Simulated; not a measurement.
## VS2 (model structure): what the settings do to the optical spectrum

How far do the settings move the optical read-outs of VS2 (model structure)? The cell was made here by substitution or stacking, whether or not such a phase is known.

Method: DFT, PBE, plane-wave PAW, default files, scalar-relativistic, independent-particle optical response without local fields.

## (1) Starting point

The cell holds 3 atoms: 1 V and 2 S. Cell: a = 3.203 Å, b = 3.203 Å, c = 29.753 Å, α = 90.0°, β = 90.0°, γ = 60.0°. All Ta replaced by V in a single layer of TaS2. Vacuum lies along c. The height across the vacuum is the one that the program set for its solve, not the one typed.

## (2) Relaxation

Spectra hang on bond lengths, so the cell is first brought to its minimum.

This step: DFT, PBE, plane-wave PAW, default files, scalar-relativistic, relaxation.

input.yaml reads:

```yaml
crystal:
  lattice:
    - [3.20324267, 0.0, 0.0]
    - [1.60162134, 2.77408952, 0.0]
    - [0.0, 0.0, 19.10141279]
  atoms:
    - { symbol: V, position: [0.66666667, 0.66666667, 0.50004119], spin: 2.0 }
    - { symbol: S, position: [0.0, 0.0, 0.57791413] }
    - { symbol: S, position: [0.0, 0.0, 0.42208587] }
  periodic: [true, true, false]
magnetization:
  spin_polarized: true
kpoints:
  mp_grid: { grid: [10, 10, 1] }
scf:
  occupations: { method: fermi_dirac, width: 0.05 }
hamiltonian:
  xc: pbe
  pseudopotentials: { kind: paw }
output:
  forces: true
  stress: true
relax:
  f_tol: 0.02
  max_steps: 50
  cell: {}
```

Command:

```console
$ dft run input.yaml --threads 4 --pin off --max-ram 8192MiB --backend cpu --events-out ev --progress --plain --runs-dir out
```

Numbers of over 12 decimals in the logs are rounded to 6 here.

Log:

```text
[...]
cell:  # Å, volume = 260.5478 Å³
    - [3.179892, -2.865708231129212e-9, 0]
    - [1.589946, 2.753868, 0]
    - [0, 0, 29.753080]
  atoms:
    - { symbol: V, position: [0.666667, 0.666667, 0.321008] }
    - { symbol: S, position: [-4.934324549294137e-17, -4.9343245492941374e-17, 0.371047] }
    - { symbol: S, position: [-4.934324549294137e-17, -4.9343245492941374e-17, 0.270969] }
[key lines of the parts left out:]
SCF converged after 8 iterations
Magnetization: 0.9296 μB (12.9648 up, 12.0352 down)
Free energy (F): -4719.187692 eV
Fermi energy:    -5.948444 eV
P = ½ c Tr σ = -0.0010 N/m
```

The job ended after 20 s (4 threads of Intel Xeon Platinum 8175M at 2.50GHz (Skylake/Cascade Lake), shared host; peak memory 0.65 GiB; 70 s of CPU time).

With the open boundary the program solves in a cell lengthened to 29.8 Å along the normal; volumes below are of that cell.

Step by step:

| step | energy less that of the first step (eV) | largest force component (eV/Å) | volume (Å³) |
| --- | --- | --- | --- |
| 1 | 0.0000 | 0.0874 | 264.39 |
| 2 | -0.0038 | 0.0871 | 261.02 |
| 3 | -0.0041 | 0.0701 | 260.50 |
| 4 | -0.0044 | 0.0006 | 260.55 |
| 5* | -0.0043 | 0.0005 | 260.55 |

Relaxation steps marked * repeat the geometry before them on a plane-wave basis chosen anew for their cell, so energy and pressure can jump there.

The run keeps the 6 symmetry operations that it works with, so distortions that break them were not tested.

| cell as run | before | after | change |
| --- | --- | --- | --- |
| a (Å) | 3.203 | 3.180 | -0.7 % |
| b (Å) | 3.203 | 3.180 | -0.7 % |

Final coordinates:

```cif
data_structure
_symmetry_space_group_name_H-M 'P 1'
_symmetry_Int_Tables_number 1
_cell_length_a 3.1799
_cell_length_b 3.1799
_cell_length_c 29.7531
_cell_angle_alpha 90.000
_cell_angle_beta 90.000
_cell_angle_gamma 60.000
_cell_volume 260.55
loop_
_atom_site_label
_atom_site_type_symbol
_atom_site_fract_x
_atom_site_fract_y
_atom_site_fract_z
_atom_site_occupancy
V1 V 0.66667 0.66667 0.32101 1
S2 S 0.00000 0.00000 0.37105 1
S3 S 0.00000 0.00000 0.27097 1
```

The relaxation ends with a largest force component of 4.5e-4 eV/Å.

## (3) Spectrum

With the density converged, the vertical transitions are summed over the zone.

This step: DFT, PBE, plane-wave PAW, default files, scalar-relativistic, independent-particle optical response without local fields.

input.yaml, the sections that differ from step 2:

```yaml
crystal:
  lattice:
    - [3.1798924915, -2.9e-09, 0.0]
    - [1.5899462483, 2.7538676775, 0.0]
    - [0.0, 0.0, 17.98]
  atoms:
    - { symbol: V, position: [0.6666666667, 0.6666666667, 0.5000007669], spin: 2.0 }
    - { symbol: S, position: [0.0, 0.0, 0.582803947] }
    - { symbol: S, position: [0.0, 0.0, 0.417196053] }
kpoints:
  mp_grid: { grid: [13, 13, 1] }
output:
  optics:
    e_range: [0, 15]
    de: 0.05
    sigma: 0.15
    drude_damping: 0.05
    nscf_kmesh: { grid: [24, 24, 1] }
    bands: { spectra_wanted_up_to: 15 }
# magnetization, scf, hamiltonian: as in step 2
# relax: removed
```

Log:

```text
[...]
Crystal: 3 atoms, lattice volume = 157.451 Å³
Basis set: ecut = 420 eV, 3073 PW (Γ)
Bands: 18, of which v1, the nominal top of the filled ones, is band 13 counted from 1 (12 counted from 0)
[...]
k-points: 21 of 169 (time reversal used)
[...]
SCF 1 converged in 14 iterations: F = -4719.187697 eV  dr2 = 2.08e-13
[...]
SCF converged after 14 iterations
Magnetization: 0.9349 μB (12.9674 up, 12.0326 down)
[...]
Free energy (F): -4719.187697 eV
[...]
Fermi energy:    -1.101959 eV
[...]
(head of the table of spectra)
# intraband_term = drude
# n_periodic_directions = 2
# eps1_interband_at_0(xx yy zz xy xz yz) = 6.944523 6.944523 3.824528 -0.000000 0.000000 0.000000
# eps1_interband_at_0_completed(xx yy zz) = 6.958386 6.958386 3.838354
# k_sum = mesh_cells
# eps2_relative_error = 0.0009
# drude_weight_relative_error = 0.0109
# eps1_interband_at_0_relative_error = 0.0038
# f_sum_interband_n_eff(xx yy zz) = 16.892963 16.892963 16.953521
# f_sum_interband_n_eff_momentum_only(xx yy zz) = 17.869306 17.869306 17.967537
# fermi_ev = -1.100489
# fermi_mp_grid = 24 24 1
# fermi_mp_shift = 0 0 0
# occupation_method = fermi_dirac
# smearing_width_ev = 5e-2
# drude_damping_ev = 5e-2
# drude_plasma_energy_squared_ev2(xx yy zz xy xz yz) = 0.348541 0.348541 0.000000 -0.000000 0.000000 0.000000
# drude_plasma_energy_ev(xx yy zz) = 0.590373 0.590373 0.000000
# f_sum_intraband_n_eff(xx yy zz) = 0.039800 0.039800 0.000000
# f_sum_n_eff(xx yy zz) = 16.932763 16.932763 16.953521 of n_electrons = 25.000000
```

It took 53 s on 4 threads; peak memory 2.2 GiB; 3.4 min of CPU time.

This step gave:

```
magnetization                                       : 0.9349 μB
absolute magnetization                              : 1.124 μB
site moments                                        : 0.7802, -0.03002, -0.03002 μB
strongest absorbance peak                           : 3.786 eV
peak absorbance                                     : 21.05 %
bands summed                                        : 51
spectra valid up to                                 : 20.89 eV
program's estimate of the k-sum error in Im epsilon : 0.09 %
electrons in the f-sum                              : 16.93
```

Absorbance of the free sheet, E ∥ x or y against photon energy; read off at these points:

| photon energy (eV) | absorbance of the free sheet, E ∥ x or y (%) |
| --- | --- |
| 0.500 | 0.0639 |
| 0.750 | 0.405 |
| 1.000 | 2.80 |
| 1.250 | 5.20 |
| 1.500 | 4.86 |
| 1.750 | 6.11 |
| 2.000 | 11.6 |
| 2.100 | 12.8 |
| 2.250 | 10.1 |
| 2.500 | 3.50 |
| 2.750 | 4.23 |
| 3.000 | 10.7 |
| 3.250 | 14.6 |
| 3.500 | 17.4 |
| 3.750 | 21.0 |
| 3.800 | 21.0 |
| 4.000 | 18.0 |
| 4.250 | 13.6 |
| 4.500 | 11.3 |
| 4.750 | 12.2 |
| 5.000 | 10.3 |
| 5.250 | 12.3 |
| 5.450 | 13.6 |
| 5.500 | 13.4 |
| 5.750 | 11.4 |
| 6.000 | 5.86 |
| 6.250 | 4.86 |
| 6.500 | 4.00 |
| 6.750 | 3.24 |
| 7.000 | 2.83 |
| 7.250 | 2.27 |
| 7.500 | 2.54 |
| 7.750 | 2.64 |
| 8.000 | 2.64 |
| 8.250 | 2.13 |
| 8.500 | 2.70 |
| 8.750 | 3.82 |
| 9.000 | 9.41 |
| 9.250 | 10.4 |
| 9.500 | 15.1 |
| 9.750 | 17.3 |
| 10.000 | 20.2 |
| 10.250 | 17.5 |
| 10.500 | 14.5 |
| 10.750 | 14.6 |
| 11.000 | 13.5 |
| 11.250 | 11.8 |
| 11.500 | 12.2 |
| 11.750 | 10.5 |
| 12.000 | 9.25 |
| 12.250 | 10.3 |
| 12.500 | 12.8 |
| 12.650 | 14.0 |
| 12.750 | 13.4 |
| 13.000 | 9.21 |
| 13.250 | 7.93 |
| 13.500 | 7.39 |
| 13.750 | 8.09 |
| 14.000 | 8.36 |
| 14.250 | 7.76 |
| 14.500 | 6.67 |
| 14.750 | 6.85 |
| 15.000 | 6.12 |

## (4) Sum at the mesh points, 22×22×1

Without k·p interpolation the sum runs over the mesh points alone, as most programs do it; it is cheaper and noisier.

Changes to input.yaml since step 3:

```diff
@@ -24,3 +24,4 @@
     drude_damping: 0.05
-    nscf_kmesh: { grid: [24, 24, 1] }
+    nscf_kmesh: { grid: [22, 22, 1] }
+    kdotp_interpolation: "off"
     bands: { spectra_wanted_up_to: 15 }
```

Log:

```text
[...]
Crystal: 3 atoms, lattice volume = 157.451 Å³
Basis set: ecut = 420 eV, 3073 PW (Γ)
Bands: 18, of which v1, the nominal top of the filled ones, is band 13 counted from 1 (12 counted from 0)
[...]
k-points: 21 of 169 (time reversal used)
[...]
SCF 1 converged in 14 iterations: F = -4719.187697 eV  dr2 = 2.08e-13
[...]
SCF converged after 14 iterations
Magnetization: 0.9349 μB (12.9674 up, 12.0326 down)
[...]
Free energy (F): -4719.187697 eV
[...]
Fermi energy:    -1.101959 eV
[...]
(head of the table of spectra)
# intraband_term = drude
# n_periodic_directions = 2
[...]
# eps1_interband_at_0_completed(xx yy zz) = 6.958493 6.958493 3.838474
# k_sum = mesh_points (output.optics.kdotp_interpolation: off)
# f_sum_interband_n_eff(xx yy zz) = 16.894016 16.894016 16.953569
# f_sum_interband_n_eff_momentum_only(xx yy zz) = 17.869561 17.869561 17.966661
# fermi_ev = -1.100592
# fermi_mp_grid = 22 22 1
# fermi_mp_shift = 0 0 0
# occupation_method = fermi_dirac
# smearing_width_ev = 5e-2
# intraband_participation_number = 163.183360 of 484 mesh points
# intraband_mesh_spread = 0.312047
# drude_damping_ev = 5e-2
[...]
# drude_plasma_energy_ev(xx yy zz) = 0.588701 0.588701 0.000000
# intraband_mesh_error_estimate(xx yy zz lowest highest) = -0.096217 -0.096217 none -0.096217 -0.096217
# f_sum_intraband_n_eff(xx yy zz) = 0.039575 0.039575 0.000000
# f_sum_n_eff(xx yy zz) = 16.933591 16.933591 16.953569 of n_electrons = 25.000000
```

It took 29 s on 4 threads; peak memory 1.1 GiB; 1.8 min of CPU time.

The sum runs over mesh points 0.10 Å⁻¹ apart with no interpolation, so peaks are partly noise of the mesh, and the Drude plasma energy, a sum over the Fermi surface, isn't converged.

The absorbance of the free sheet has structure finer than the step of the table below, so its rows give means over 0.5 eV, whole bins alone (the curve runs from 0.3 to 15 eV). Peaks (eV: height): base run 2.10: 12.8, 3.80: 21.0, 5.45: 13.6, 10.00: 20.2, 12.65: 14.0; sum at the mesh points, 22×22×1 2.10: 12.7, 3.80: 21.0, 5.45: 13.5, 9.95: 20.9, 10.80: 15.7, 12.65: 15.0.

The runs together. The absorbance of the free sheet by photon energy; means over each step:

| photon energy (eV) | base run (%) | sum at the mesh points, 22×22×1 (%) |
| --- | --- | --- |
| 1.0 | 2.91 | 2.85 |
| 1.5 | 5.14 | 5.18 |
| 2.0 | 10.2 | 10.2 |
| 2.5 | 4.84 | 4.85 |
| 3.0 | 10.3 | 10.4 |
| 3.5 | 17.5 | 17.5 |
| 4.0 | 17.9 | 17.8 |
| 4.5 | 11.9 | 11.9 |
| 5.0 | 11.2 | 11.3 |
| 5.5 | 13.0 | 13.0 |
| 6.0 | 6.68 | 6.67 |
| 6.5 | 4.01 | 4.01 |
| 7.0 | 2.79 | 2.79 |
| 7.5 | 2.48 | 2.48 |
| 8.0 | 2.55 | 2.56 |
| 8.5 | 2.68 | 2.70 |
| 9.0 | 8.35 | 8.48 |
| 9.5 | 14.4 | 14.1 |
| 10.0 | 19.2 | 19.4 |
| 10.5 | 15.0 | 14.7 |
| 11.0 | 13.4 | 13.8 |
| 11.5 | 11.8 | 11.8 |
| 12.0 | 9.60 | 9.35 |
| 12.5 | 12.5 | 12.8 |
| 13.0 | 9.86 | 9.54 |
| 13.5 | 7.64 | 7.83 |
| 14.0 | 8.25 | 8.00 |
| 14.5 | 6.92 | 7.07 |

## (5) Another setting tried

In this try the input is made faulty on purpose, to show what that does.

Changes to input.yaml since step 4:

```diff
@@ -15,2 +15,4 @@
   occupations: { method: fermi_dirac, width: 0.05 }
+  max_iter: 3
+  convergence: { accept_max_iter: true }
 hamiltonian:
@@ -24,4 +26,3 @@
     drude_damping: 0.05
-    nscf_kmesh: { grid: [22, 22, 1] }
-    kdotp_interpolation: "off"
+    nscf_kmesh: { grid: [24, 24, 1] }
     bands: { spectra_wanted_up_to: 15 }
```

Log:

```text
Warning: the atoms were moved onto the symmetric positions of the space group found under crystal.symmetry.tolerance 1.0e-5 (fractional; no operation is sought that the atoms, as they stand in a round, miss by more than twice it, and no atom is moved by as much as it), and the run uses the moved positions. Before a round's move an operation carried an atom to 1.84e-5 Å from where it should land, the largest such dist [...]
Warning: scf.convergence.dr2_threshold = 1e-7 eV is looser than 1e-11 eV, the default for `output.optics` on PAW and all-electron files, and scf.convergence.accept_max_iter lets an SCF close with it unmet: empty levels that such a close leaves unsettled move lines of the spectra; remove scf.convergence.accept_max_iter, and set scf.convergence.dr2_threshold to the tightest value that every SCF of the run reaches
settings of this run that can trade accuracy for cost: scf.convergence.accept_max_iter: true. Do not mix this run's numbers with those of runs without the same settings; the input reference describes each key
Engine: dft, x86_64-unknown-linux-gnu
Pseudopotentials: kind: paw
Pseudopotential: V, paw, valence charge 13, recommended cutoff 420 eV (normal), V.paw
Pseudopotential: S, paw, valence charge 6, recommended cutoff 420 eV (normal), S.paw
Functional definition: PBE
  parameter kappa = 0.804
  parameter beta = 0.066725
  exchange = pbe_x(kappa = kappa, mu = beta*pi^2/3)
  correlation = pbe_c(beta = beta)
Crystal: 3 atoms, lattice volume = 157.451 Å³
Basis set: ecut = 420 eV, 3073 PW (Γ)
Bands: 18, of which v1, the nominal top of the filled ones, is band 13 counted from 1 (12 counted from 0)
Symmetry: 12 space group operations
Space group: P-6m2 (ITA 187), of the structure as read, at distance tolerance 5.4e-5 Å
Magnetic group: BNS 187.209 (UNI 1439), of the structure as read, at distance tolerance 5.4e-5 Å
k-points: 21 of 169 (time reversal used)
Non-local potential: V, projectors of the file, l = 0: 3, l = 1: 2, l = 2: 3, l = 3: 1
Non-local potential: S, projectors of the file, l = 0: 2, l = 1: 2, l = 2: 2
PAW form: soft (Blöchl's): semilocal exchange-correlation on the pseudo side does not see the compensation charge
PAW one-centre angular grid: V, 590 points (default); XC on 64 Gauss nodes
PAW one-centre angular grid: S, 110 points (default); XC on 64 Gauss nodes
Initial density: superposition of atomic densities (neutral atoms: chi_scale 0, normalization atom)
Starting moments: Σ|m| = 2 μB on 1 of 3 sites
Initial wavefunctions: pseudopotential atomic-orbital guess
Functional: x = pbe(κ = 0.804, μ = 0.219515), c = pbe(β = 0.066725)
[...]
SCF iter   2: F=—  HF=-4719.448530 eV  |F-HF|=—  |Δ(HF+E_count)|=    1.15e0  Δρ=2.66e-2 (↑2.66e-2 ↓1.37e-2)  dr2=7.87e-1  dr2_m=4.77e-1  M=0.730 μB ∫|m|=0.873 μB  β_m=0.46  ethr=3.10e-3  ⟨swp⟩=6.4  Hψ=6726  notcnv=0
SCF iter   3: F=-4719.145294 eV  HF=-4719.172517 eV  |F-HF|=2.72e-2  |Δ(HF+E_count)|=   2.76e-1  Δρ=5.67e-3 (↑3.28e-3 ↓5.67e-3)  dr2=7.53e-2  dr2_m=7.91e-3  M=0.901 μB ∫|m|=1.110 μB  ethr=3.10e-3  ⟨swp⟩=7.1  Hψ=6398  notcnv=0
stopped at the declared iteration budget: scf.max_iter = 3 spent with dr2 = 7.5e-2 eV against the standard gate 1.0e-7 eV (scf.convergence.accept_max_iter; the run is reported unconverged — every observable carries the unconverged density's error)
SCF 1 stopped at its iteration budget after 3 iterations (unconverged): F = -4719.145294 eV  dr2 = 7.53e-2
  greatest PAW one-centre occupation: 1.000 electrons in one spin orbital (limit 2), on the V atom at site 0 (counted from 0), in its partial waves of l = 0
NSCF: frozen V_eff on 61 k-points
WARN: output.optics: on 11 of the rows wanted, those up to 15.000 eV, the energy-loss function is not bounded in the bands left out, and is left empty along some axis. In full: what the bands over the 51 summed would add to eps1, eps2 and the energy-loss function is held between a lower and an upper bound (8 Lanczos steps). eps1, eps2 and their loss function (loss_summed_bands) are given on every row as the summed ba [...]
SCF stopped at the declared iteration budget after 3 iterations (unconverged)
Magnetization: 0.9005 μB (12.9503 up, 12.0497 down)
Absolute magnetization: 1.1099 μB (∫|ρ↑−ρ↓|, with the PAW one-centre terms)
Spin contamination: 0.0217 ħ² per cell (⟨S²⟩ above its minimum at these occupations)
Per-site moments (μB) at R_I (Å): [(0.787957, 0.975032), (-0.037082, 0.975032), (-0.037082, 0.975032)]
Free energy (F): -4719.145294 eV
Harris-Foulkes:  -4719.172517 eV  (|F-HF|=2.72e-2)
Internal energy: -4719.135797 eV  (E = F + TS)
E sigma→0 (E₀):  -4719.140545 eV
Entropy (-TS):   -0.009497 eV (-3.166 meV/atom)
Fermi energy:    -1.265125 eV
--- Per-component energies (eV) ---
  E_band       = -473.256741
  E_kinetic    = 549.889401
  E_local      = -13189.442268  (includes V_loc(G=0)·N_el)
  E_nonlocal   = 11.561168
  E_hartree    = 6360.171438
  E_xc         = -324.317992
  E_vxc        = -339.799998  (∫ρ·V_xc dr)
  E_paw        = -2313.799956  (= ΣΔE_a)
  E_vpaw       = -207.316220  (= ΣTr[D̂ρ^β])
  E_aug_tail   = 0.000265  (compensation charges beyond the density's cutoff)
  E_ewald      = 4186.802147
  E_smearing   = -0.009497  (= −TS)
  E_closure    = -0.000000  (closes the sum)
  Σ components = -4719.145294   (vs F -4719.145294, Δ=0.00e0)
--- Band table (eV; the first three rows and the last of 42) ---
  k-point 0 ↑: bands = [... 9 lower, -2.6557, -2.4086, -2.4086, -1.1763, 1.2505, 1.2505, 1.4344, 1.4344, ... 1 higher]
  k-point 1 ↑: bands = [... 9 lower, -2.9604, -2.5182, -2.2075, -1.2169, 1.0642, 1.1817, 1.3159, 1.3351, ... 1 higher]
  k-point 2 ↑: bands = [... 9 lower, -3.1806, -2.7920, -2.1222, -1.3731, 0.7198, 0.8109, 1.0159, 1.5347, ... 1 higher]
  k-point 20 ↓: bands = [... 9 lower, -4.4399, -4.1501, -2.5601, -0.5537, 0.5574, 1.5641, 1.6158, 2.6655, ... 1 higher]
settings of this run that can trade accuracy for cost: scf.convergence.accept_max_iter: true. Do not mix this run's numbers with those of runs without the same settings; the input reference describes each key
```

Elapsed: 60 s, on 4 threads; peak memory 2.1 GiB.

No converged result was reached; the numbers in the log don't describe the system.

The fault put into the input: a ground state stopped after two or three iterations (scf.convergence = {"accept_max_iter": true}).

The cure is to go back to the base run's input.

(Continued in part 2 of 2.)

[Logs are printed without paths, hosts, clocks, repeated set-up lines and the standing remarks that a program may print on its own settings, such as how far it seeks lower states.]

[Hosts, paths, dates, database ids (printed as entryN), source tags and the programs' standing remarks are cut or masked in the printed files.]
